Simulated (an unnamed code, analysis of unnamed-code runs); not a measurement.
# Moving an added hole between O sites in Sc2Si2O7 (C2/m), part 2 of 3

Aim: the energy barrier that a trapped hole meets when it moves from one O atom to another one nearby in Sc2Si2O7 (C2/m). The model is a cell of 88 host atoms.

unnamed code; plane-wave PAW DFT, PBEsol+U; relaxation of all atoms of a supercell at fixed charge in a uniform background; PAW set soft_1.

So far. Step 2 (The cell without the carrier): The largest displacement from an ideal site is 0.035 Å.

### 3. The hole on the first site

The nearest neighbour or neighbours of the site start displaced and the site's starting moment is changed by the carrier's spin, since a carrier doesn't trap itself in the undistorted lattice.

File A.relax/input.yaml:

```yaml
crystal:
  lattice:
    - [6.48005567, -8.49007683, -0.00121046]
    - [6.48005567, 8.49007683, -0.00121046]
    - [-2.05678279, 0.0, 9.16368316]
  atoms:
    - { symbol: Sc, position: [0.155049, 0.344756, 0.000119] }
    - { symbol: Sc, position: [0.344999, 0.154871, 0.000188] }
    - { symbol: Si, position: [0.11199, 0.111797, 0.204451] }
    - { symbol: Si, position: [0.387987, 0.387855, 0.295838] }
    - { symbol: O, position: [0.460211, 0.304893, 0.393247] }
    - { symbol: O, position: [0.194988, 0.039622, 0.107051] }
    - { symbol: O, position: [0.039783, 0.194747, 0.107011] }
    - { symbol: O, position: [0.305012, 0.460045, 0.393254] }
    - { symbol: O, position: [8.0e-06, -0.000197, 0.250143] }
    - { symbol: O, position: [0.303818, 0.303656, 0.141682] }
    - { symbol: O, position: [0.196174, 0.196003, 0.358595] }
    - { symbol: Sc, position: [0.15505, 0.344793, 0.500166] }
    - { symbol: Sc, position: [0.344976, 0.154849, 0.500118] }
    - { symbol: Si, position: [0.112017, 0.11181, 0.704441] }
    - { symbol: Si, position: [0.388039, 0.387798, 0.795832] }
    - { symbol: O, position: [0.460246, 0.304852, 0.893257] }
    - { symbol: O, position: [0.194939, 0.039586, 0.606998] }
    - { symbol: O, position: [0.039794, 0.19478, 0.60706] }
    - { symbol: O, position: [0.305108, 0.460034, 0.893263] }
    - { symbol: O, position: [6.9e-05, -0.000203, 0.750184] }
    - { symbol: O, position: [0.303812, 0.303603, 0.641691] }
    - { symbol: O, position: [0.196213, 0.19599, 0.858596] }
    - { symbol: Sc, position: [0.15505, 0.844796, 0.000141] }
    - { symbol: Sc, position: [0.344963, 0.654855, 0.000134] }
    - { symbol: Si, position: [0.112007, 0.611816, 0.204442] }
    - { symbol: Si, position: [0.38799, 0.887839, 0.29585] }
    - { symbol: O, position: [0.460228, 0.804902, 0.393268] }
    - { symbol: O, position: [0.194933, 0.539596, 0.106994] }
    - { symbol: O, position: [0.0398, 0.694808, 0.10707] }
    - { symbol: O, position: [0.304996, 0.960019, 0.393247] }
    - { symbol: O, position: [1.1e-05, 0.499854, 0.250173] }
    - { symbol: O, position: [0.30383, 0.803642, 0.141687] }
    - { symbol: O, position: [0.196211, 0.695993, 0.358596] }
    - { symbol: Sc, position: [0.155016, 0.844767, 0.500149] }
    - { symbol: Sc, position: [0.344974, 0.654874, 0.500164] }
    - { symbol: Si, position: [0.111985, 0.611789, 0.704465] }
    - { symbol: Si, position: [0.388032, 0.887842, 0.795827] }
    - { symbol: O, position: [0.460207, 0.804852, 0.893231] }
    - { symbol: O, position: [0.194986, 0.539608, 0.607078] }
    - { symbol: O, position: [0.039783, 0.694754, 0.607043] }
    - { symbol: O, position: [0.30509, 0.96006, 0.89326] }
    - { symbol: O, position: [-2.0e-06, 0.499772, 0.75012] }
    - { symbol: O, position: [0.303812, 0.803649, 0.641692] }
    - { symbol: O, position: [0.196153, 0.69598, 0.858623] }
    - { symbol: Sc, position: [0.655051, 0.34477, 0.000168] }
    - { symbol: Sc, position: [0.844971, 0.154831, 0.000123] }
    - { symbol: Si, position: [0.611972, 0.111791, 0.204454] }
    - { symbol: Si, position: [0.888032, 0.387827, 0.295837] }
    - { symbol: O, position: [0.960228, 0.304868, 0.39327] }
    - { symbol: O, position: [0.694918, 0.039571, 0.107024] }
    - { symbol: O, position: [0.539819, 0.194813, 0.107063] }
    - { symbol: O, position: [0.80504, 0.460009, 0.393234] }
    - { symbol: O, position: [0.499946, -0.000142, 0.250162] }
    - { symbol: O, position: [0.803867, 0.303634, 0.141689] }
    - { symbol: O, position: [0.696165, 0.195957, 0.358621] }
    - { symbol: Sc, position: [0.655042, 0.344771, 0.500128] }
    - { symbol: Sc, position: [0.844977, 0.154843, 0.500139] }
    - { symbol: Si, position: [0.612022, 0.111801, 0.704438] }
    - { symbol: Si, position: [0.888007, 0.387801, 0.795846] }
    - { symbol: O, position: [0.960205, 0.304789, 0.893202] }
    - { symbol: O, position: [0.695013, 0.039604, 0.607054] }
    - { symbol: O, position: [0.539787, 0.194732, 0.607002] }
    - { symbol: O, position: [0.805086, 0.460025, 0.893298] }
    - { symbol: O, position: [0.500044, -0.000222, 0.750099] }
    - { symbol: O, position: [0.803806, 0.303639, 0.641687] }
    - { symbol: O, position: [0.696178, 0.195992, 0.8586] }
    - { symbol: Sc, position: [0.655032, 0.844761, 0.000105] }
    - { symbol: Sc, position: [0.844969, 0.654843, 0.000156] }
    - { symbol: Si, position: [0.611956, 0.611811, 0.204437] }
    - { symbol: Si, position: [0.888012, 0.887807, 0.295818] }
    - { symbol: O, position: [0.960202, 0.804817, 0.393208] }
    - { symbol: O, position: [0.694922, 0.539593, 0.107042] }
    - { symbol: O, position: [0.539796, 0.694804, 0.107018] }
    - { symbol: O, position: [0.80505, 0.960013, 0.393233] }
    - { symbol: O, position: [0.499918, 0.499868, 0.250114] }
    - { symbol: O, position: [0.803832, 0.803637, 0.141656] }
    - { symbol: O, position: [0.696152, 0.69598, 0.358595] }
    - { symbol: Sc, position: [0.655044, 0.844783, 0.50013] }
    - { symbol: Sc, position: [0.844958, 0.654841, 0.500117] }
    - { symbol: Si, position: [0.623106, 0.598743, 0.719243] }
    - { symbol: Si, position: [0.888037, 0.887822, 0.795839] }
    - { symbol: O, position: [0.960212, 0.804838, 0.893266] }
    - { symbol: O, position: [0.694982, 0.539599, 0.606998] }
    - { symbol: O, position: [0.539802, 0.694765, 0.607005], spin: 1.0 }
    - { symbol: O, position: [0.805063, 0.960014, 0.893248] }
    - { symbol: O, position: [0.499999, 0.499744, 0.750019] }
    - { symbol: O, position: [0.803863, 0.803659, 0.641674] }
    - { symbol: O, position: [0.696162, 0.695951, 0.858571] }
total_charge: 1
basis:
  ecutwfc: 420
  xc_grid: 2
hamiltonian:
  xc: pbesol
  hubbard:
    sites: [{ species: O, l: p, u_eff: 8.0 }]
    projectors: ortho-atomic
  pseudopotentials: { kind: paw, paw: { folder: soft_1 }, xc_functional: pbe }
kpoints:
  mp_grid: { grid: [1, 1, 1] }
magnetization:
  spin_polarized: true
  initial_magnetization: 1
  spin_locking: { lock_magnetization: hard }
scf:
  occupations: { method: fermi_dirac, width: 0.01 }
  max_iter: 120
  lower_state_search: "off"
output:
  forces: true
relax:
  f_tol: 0.015
  max_steps: 70
  escape_saddle: false
checkpoint:
  write: "../A.relax.run"
  compress: false
  write_wavefunctions: true
  write_every: 100000
```

Run with:

```
$ dft run input.yaml --threads 8 --pin off --max-ram 17899MiB --backend cpu --events-out ev --progress --plain --runs-dir out
```

Numbers of over 12 decimals in the logs are rounded to 6 here.

Log:

```text
[...]
Crystal: 88 atoms, lattice volume = 1008.259 Å³
Basis set: ecut = 420 eV, 19729 PW (Γ), exchange–correlation on 144×144×128 points (8 copies of the dense FFT grid, shifted against one another)
Bands: 376, of which v1, the nominal top of the filled ones, is band 288 counted from 1 (287 counted from 0)
Symmetry: 1 space group operations
[...]
k-points: 1
[...]
Starting moments: Σ|m| = 1 μB on 1 of 88 sites
[...]
SCF iter   1: F=—  HF=-75099.870785 eV  |F-HF|=—  |Δ(HF+E_count)|=         —  Δρ=5.39e-2 (↑5.25e-2 ↓5.39e-2)  dr2=1.27e2  dr2_m=3.30e-1  M=1.000 μB ∫|m|=1.290 μB  β_m=0.30  ethr=3.10e-3  ⟨swp⟩=6.0  Hψ=2895  notcnv=0  defer=80
[...]
spin=Collinear: Resta preconditioning applied to the charge; magnetization (m = ρ↑ − ρ↓) channel mixes plain (no charge-response kernel on spin).
SCF iter   2: F=—  HF=-75107.302648 eV  |F-HF|=—  |Δ(HF+E_count)|=    7.43e0  Δρ=3.34e-2 (↑3.22e-2 ↓3.34e-2)  dr2=5.37e1  dr2_m=2.07e-1  M=1.000 μB ∫|m|=1.195 μB  β_m=0.57  ethr=3.10e-3  ⟨swp⟩=2.0  Hψ=1297  notcnv=0  defer=168
[...]
SCF iter  16: F=-75120.573715 eV  HF=-75120.573715 eV  |F-HF|=2.76e-7  |Δ(HF+E_count)|=   6.09e-6  Δρ=5.11e-6 (↑4.69e-6 ↓5.11e-6)  dr2=6.17e-7  dr2_m=1.37e-8  M=1.000 μB ∫|m|=1.082 μB  ethr=1.53e-10  ⟨swp⟩=1.5  Hψ=2200  notcnv=0
SCF 1 converged in 16 iterations: F = -75120.573715 eV  dr2 = 6.17e-7
[...]
relax step   1: F+E_penalty+E_count = -75120.57371477 eV  Δ(F+E_penalty+E_count) = +0.000e0 eV  max|allowed force component| = 2.645e0 eV/Å  Δτ_max = 0.0000 Å  (16 SCF iters, dr2 threshold 5.63e-6 eV, accepted)
[...]
relax step   2: F+E_penalty+E_count = -75121.22465532 eV  Δ(F+E_penalty+E_count) = -6.509e-1 eV  max|allowed force component| = 1.246e0 eV/Å  Δτ_max = 0.1198 Å  (7 SCF iters, dr2 threshold 1.00e-4 eV, accepted)
relax step   3: F+E_penalty+E_count = -75121.34630473 eV  Δ(F+E_penalty+E_count) = -1.216e-1 eV  max|allowed force component| = 1.027e0 eV/Å  Δτ_max = 0.0565 Å  (9 SCF iters, dr2 threshold 9.70e-5 eV, accepted)
relax step   4: F+E_penalty+E_count = -75121.39513781 eV  Δ(F+E_penalty+E_count) = -4.883e-2 eV  max|allowed force component| = 2.694e-1 eV/Å  Δτ_max = 0.0417 Å  (6 SCF iters, dr2 threshold 1.00e-4 eV, accepted)
relax step   5: F+E_penalty+E_count = -75121.30514332 eV  Δ(F+E_penalty+E_count) = +8.999e-2 eV  max|allowed force component| = 1.399e0 eV/Å  Δτ_max = 0.2000 Å  (11 SCF iters, dr2 threshold 4.99e-6 eV, rejected (line search))
relax step   6: F+E_penalty+E_count = -75121.41973496 eV  Δ(F+E_penalty+E_count) = -2.460e-2 eV  max|allowed force component| = 1.004e-1 eV/Å  Δτ_max = 0.0912 Å  (12 SCF iters, accepted)
relax step   7: F+E_penalty+E_count = -75121.42144920 eV  Δ(F+E_penalty+E_count) = -1.714e-3 eV  max|allowed force component| = 5.339e-2 eV/Å  Δτ_max = 0.0083 Å  (5 SCF iters, dr2 threshold 6.94e-7 eV, accepted)
relax step   8: F+E_penalty+E_count = -75121.42222772 eV  Δ(F+E_penalty+E_count) = -7.785e-4 eV  max|allowed force component| = 3.015e-2 eV/Å  Δτ_max = 0.0090 Å  (5 SCF iters, dr2 threshold 3.96e-7 eV, accepted)
relax step   9: F+E_penalty+E_count = -75121.42239105 eV  Δ(F+E_penalty+E_count) = -1.633e-4 eV  max|allowed force component| = 2.185e-2 eV/Å  Δτ_max = 0.0054 Å  (7 SCF iters, dr2 threshold 2.57e-7 eV, accepted)
SCF iter   1: F=—  HF=-75121.420837 eV  |F-HF|=—  |Δ(HF+E_count)|=         —  Δρ=6.59e-5 (↑4.78e-5 ↓6.59e-5)  dr2=7.94e-5  dr2_m=5.16e-6  M=1.000 μB ∫|m|=1.076 μB  β_m=0.30  ethr=1.49e-7  ⟨swp⟩=4.0  Hψ=1671  notcnv=0  defer=166
[...]
SCF iter   8: F=-75121.422460 eV  HF=-75121.422460 eV  |F-HF|=1.16e-8  |Δ(HF+E_count)|=   1.21e-7  Δρ=1.11e-6 (↑3.56e-7 ↓1.11e-6)  dr2=7.58e-9  dr2_m=2.79e-9  M=1.000 μB ∫|m|=1.076 μB  ethr=1.97e-12  ⟨swp⟩=1.0  Hψ=2090  notcnv=0
SCF 10 converged in 8 iterations: F = -75121.422460 eV  dr2 = 7.58e-9
relax step  10: F+E_penalty+E_count = -75121.42245987 eV  Δ(F+E_penalty+E_count) = -6.882e-5 eV  max|allowed force component| = 1.147e-2 eV/Å  Δτ_max = 0.0022 Å  (8 SCF iters, accepted)
NSCF: frozen V_eff on 1 k-points
[...]
SCF converged after 8 iterations
Stability checked in part: among states of this total moment the steps that led to this state did not find it unstable. No probe was made; neither looks for a lower state of another moment (fixed_total_moment; see scf.lower_state_search)
Magnetization: 1.0000 μB (288.0000 up, 287.0000 down)
Absolute magnetization: 1.0761 μB (∫|ρ↑−ρ↓|, with the PAW one-centre terms)
[...]
Per-site moments (μB) at R_I (Å): [(4.089840458954934e-7, 0.864570), (-8.365840498850257e-6, 0.861889), (6.862069213856906e-8, 0.660141), [... 85 left out ...]
Free energy (F): -75121.422460 eV
[...]
Internal energy: -75121.422460 eV  (E = F + TS)
E sigma→0 (E₀):  -75121.422460 eV
Fermi energy:    5.759456 (↑ 6.674953, ↓ 5.756356) eV
[...]
--- Forces (eV/Å), atoms counted from 1 ---
  atom   1  Sc     0.00002331     0.00141334    -0.00225332
  atom   2  Sc    -0.00033724    -0.00016699    -0.00035022
  [... 5 atoms left out ...]
  atom   8  O     -0.00027474    -0.00189937    -0.00166081
  [... 17 atoms left out ...]
  atom  26  Si    -0.00091415    -0.00076535     0.00292090
  atom  27  O      0.00102518     0.00060764    -0.00094457
  [... 7 atoms left out ...]
  atom  35  Sc     0.00115883    -0.00102027     0.00338301
  [... 7 atoms left out ...]
  atom  43  O      0.00174417    -0.00005720     0.00147269
  [... 17 atoms left out ...]
  atom  61  O      0.00073129     0.00078599     0.00030759
  [... 15 atoms left out ...]
  atom  77  O     -0.00126874    -0.00059580    -0.00157938
  atom  78  Sc     0.00133703    -0.00138735    -0.00161571
  [... 1 atom left out ...]
  atom  80  Si    -0.00207400     0.01147183     0.00273204
  [... 3 atoms left out ...]
  atom  84  O     -0.00118517    -0.00085751     0.00150664
  [... 4 atoms left out ...]
  max |Σ_I F_I| component: 2.88e-5 eV/Å
--- Band table (eV) ---
[...]
Occupation matrices written to <dir>
--- Relaxed structure (10 steps of the walk, 9 accepted, 0 SCFs on fresh bases) ---
  F+E_penalty+E_count = -75121.42245987 eV   max|allowed force component| = 1.147e-2 eV/Å
  atoms:
    - { symbol: Sc, position: [0.153915, 0.344154, 7.27894435100059e-6] }
    - { symbol: Sc, position: [0.344867, 0.152882, 0.001220] }
    [... 5 atoms left out ...]
    - { symbol: O, position: [0.305291, 0.460061, 0.393784] }
    [... 17 atoms left out ...]
    - { symbol: Si, position: [0.390121, 0.885634, 0.298132] }
    - { symbol: O, position: [0.460635, 0.801187, 0.398190] }
    [... 7 atoms left out ...]
    - { symbol: Sc, position: [0.330252, 0.651055, 0.491702] }
    [... 7 atoms left out ...]
    - { symbol: O, position: [0.303819, 0.802246, 0.639027] }
    [... 17 atoms left out ...]
    - { symbol: O, position: [0.698206, 0.043590, 0.606617] }
    [... 15 atoms left out ...]
    - { symbol: O, position: [0.693726, 0.697294, 0.360189] }
    - { symbol: Sc, position: [0.663269, 0.856541, 0.491911] }
    [... 1 atom left out ...]
    - { symbol: Si, position: [0.619584, 0.599027, 0.719539] }
    [... 3 atoms left out ...]
    - { symbol: O, position: [0.537651, 0.685563, 0.615892] }
    [... 4 atoms left out ...]
```

Wall time 2.5 min (8 threads of Arm Neoverse V2, shared host); peak memory 2.4 GiB; 19 min of CPU time.

Step by step:

| step | energy less that of the first step (eV) | largest force component (eV/Å) |
| --- | --- | --- |
| 1 | 0.0000 | 2.6450 |
| 2 | -0.6509 | 1.2459 |
| 3 | -0.7726 | 1.0269 |
| 4 | -0.8214 | 0.2694 |
| 5 | -0.7314 | 1.3991 |
| 6 | -0.8460 | 0.1004 |
| 7 | -0.8477 | 0.0534 |
| 8 | -0.8485 | 0.0302 |
| 9 | -0.8487 | 0.0218 |
| 10 | -0.8487 | 0.0115 |

Relaxation step 5 was tried and not accepted.

The atoms that moved most (Å):

| atom | dx | dy | dz | length |
| --- | --- | --- | --- | --- |
| Sc78 | 0.146 | 0.030 | -0.075 | 0.167 |
| Sc35 | -0.103 | 0.093 | -0.078 | 0.159 |
| O86 | -0.038 | -0.091 | 0.095 | 0.137 |
| O84 | -0.092 | -0.060 | 0.081 | 0.137 |
| O53 | 0.004 | -0.095 | 0.057 | 0.110 |
| O38 | 0.004 | -0.059 | -0.076 | 0.096 |
| Si15 | -0.063 | -0.028 | 0.031 | 0.076 |
| O27 | -0.032 | -0.035 | 0.045 | 0.065 |

The moves above count from the input, in which the site's nearest neighbours were already displaced; the distances below compare with the cell without the carrier.

Distances from O84 without and with the hole:

| atom | without (Å) | with (Å) |
| --- | --- | --- |
| Si80 | 1.61 | 1.73 |
| Sc35 | 2.09 | 2.27 |
| Sc78 | 2.19 | 2.49 |
| O83 | 2.63 | 2.57 |

The largest changes of the moments are 0.72 μB on O84, 0.02 μB on O83 and 0.01 μB on O38. The largest part sits on the chosen site.

### 4. The hole on the second site

The same start is made on the second site, to get the end of the hop.

File B.relax/input.yaml:

```yaml
crystal:
  lattice:
    - [6.48005567, -8.49007683, -0.00121046]
    - [6.48005567, 8.49007683, -0.00121046]
    - [-2.05678279, 0.0, 9.16368316]
  atoms:
    - { symbol: Sc, position: [0.155049, 0.344756, 0.000119] }
    - { symbol: Sc, position: [0.344999, 0.154871, 0.000188] }
[... 24 atom lines left out ...]
    - { symbol: O, position: [0.460228, 0.804902, 0.393268], spin: 1.0 }
[... 7 atom lines left out ...]
    - { symbol: Sc, position: [0.344974, 0.654874, 0.500164] }
[... 7 atom lines left out ...]
    - { symbol: O, position: [0.303812, 0.803649, 0.641692] }
[... 33 atom lines left out ...]
    - { symbol: O, position: [0.696152, 0.69598, 0.358595] }
    - { symbol: Sc, position: [0.655044, 0.844783, 0.50013] }
[... 5 atom lines left out ...]
    - { symbol: O, position: [0.539802, 0.694765, 0.607005] }
[... 3 atom lines left out ...]
    - { symbol: O, position: [0.696162, 0.695951, 0.858571] }
total_charge: 1
basis:
  ecutwfc: 420
  xc_grid: 2
hamiltonian:
  xc: pbesol
  hubbard:
    sites: [{ species: O, l: p, u_eff: 8.0 }]
    projectors: ortho-atomic
  pseudopotentials: { kind: paw, paw: { folder: soft_1 }, xc_functional: pbe }
kpoints:
  mp_grid: { grid: [1, 1, 1] }
magnetization:
  spin_polarized: true
  initial_magnetization: 1
  spin_locking: { lock_magnetization: hard }
scf:
  occupations: { method: fermi_dirac, width: 0.01 }
  max_iter: 120
  lower_state_search: "off"
output:
  forces: true
relax:
  f_tol: 0.015
  max_steps: 70
  escape_saddle: false
checkpoint:
  write: "../B.relax.run"
  compress: false
  write_wavefunctions: true
  write_every: 100000
```

Log:

```text
[...]
Crystal: 88 atoms, lattice volume = 1008.259 Å³
Basis set: ecut = 420 eV, 19729 PW (Γ), exchange–correlation on 144×144×128 points (8 copies of the dense FFT grid, shifted against one another)
Bands: 376, of which v1, the nominal top of the filled ones, is band 288 counted from 1 (287 counted from 0)
Symmetry: 1 space group operations
[...]
k-points: 1
[...]
Starting moments: Σ|m| = 1 μB on 1 of 88 sites
[...]
SCF iter   1: F=—  HF=-75099.871380 eV  |F-HF|=—  |Δ(HF+E_count)|=         —  Δρ=5.39e-2 (↑5.25e-2 ↓5.39e-2)  dr2=1.27e2  dr2_m=3.30e-1  M=1.000 μB ∫|m|=1.290 μB  β_m=0.30  ethr=3.10e-3  ⟨swp⟩=6.0  Hψ=2893  notcnv=0  defer=80
[...]
F+E_penalty+E_count = -75121.42245984 eV   max|allowed force component| = 1.151e-2 eV/Å
  atoms:
    - { symbol: Sc, position: [0.155092, 0.344291, 0.000495] }
    - { symbol: Sc, position: [0.346216, 0.155864, -0.001963] }
[...]
- { symbol: O, position: [0.301804, 0.456033, 0.393661] }
[...]
- { symbol: Si, position: [0.380426, 0.900597, 0.280739] }
    - { symbol: O, position: [0.462359, 0.814061, 0.384385] }
[...]
- { symbol: Sc, position: [0.336742, 0.643083, 0.508366] }
[...]
- { symbol: O, position: [0.306286, 0.802331, 0.640088] }
    [... 17 atoms left out ...]
    - { symbol: O, position: [0.694719, 0.039562, 0.606494] }
    [... 15 atoms left out ...]
    - { symbol: O, position: [0.696193, 0.697379, 0.361251] }
    - { symbol: Sc, position: [0.669759, 0.848568, 0.508576] }
    [... 1 atom left out ...]
    - { symbol: Si, position: [0.609890, 0.613990, 0.702146] }
    [... 3 atoms left out ...]
    - { symbol: O, position: [0.539376, 0.698437, 0.602088] }
    [... 4 atoms left out ...]
[key lines of the parts left out:]
SCF converged after 8 iterations
Magnetization: 1.0000 μB (288.0000 up, 287.0000 down)
Free energy (F): -75121.422460 eV
Fermi energy:    5.759471 (↑ 6.674954, ↓ 5.756371) eV
```

Run time: 2.5 min. Hardware: 8 threads; peak memory 2.4 GiB.

Distances from O27 without and with the hole:

| atom | without (Å) | with (Å) |
| --- | --- | --- |
| Si26 | 1.61 | 1.73 |
| Sc78 | 2.09 | 2.27 |
| Sc35 | 2.19 | 2.49 |
| O30 | 2.63 | 2.57 |

The largest changes of the moments are 0.72 μB on O27, 0.02 μB on O30 and 0.01 μB on O73. The largest part sits on the chosen site.

(Part 2 of 3 ends here.)

[Logs are printed without paths, hosts, clocks, repeated set-up lines and the standing remarks that a program may print on its own settings, such as how far it seeks lower states.]

[Hosts, paths, dates, database ids (printed as entryN), source tags and the programs' standing remarks are cut or masked in the printed files.]
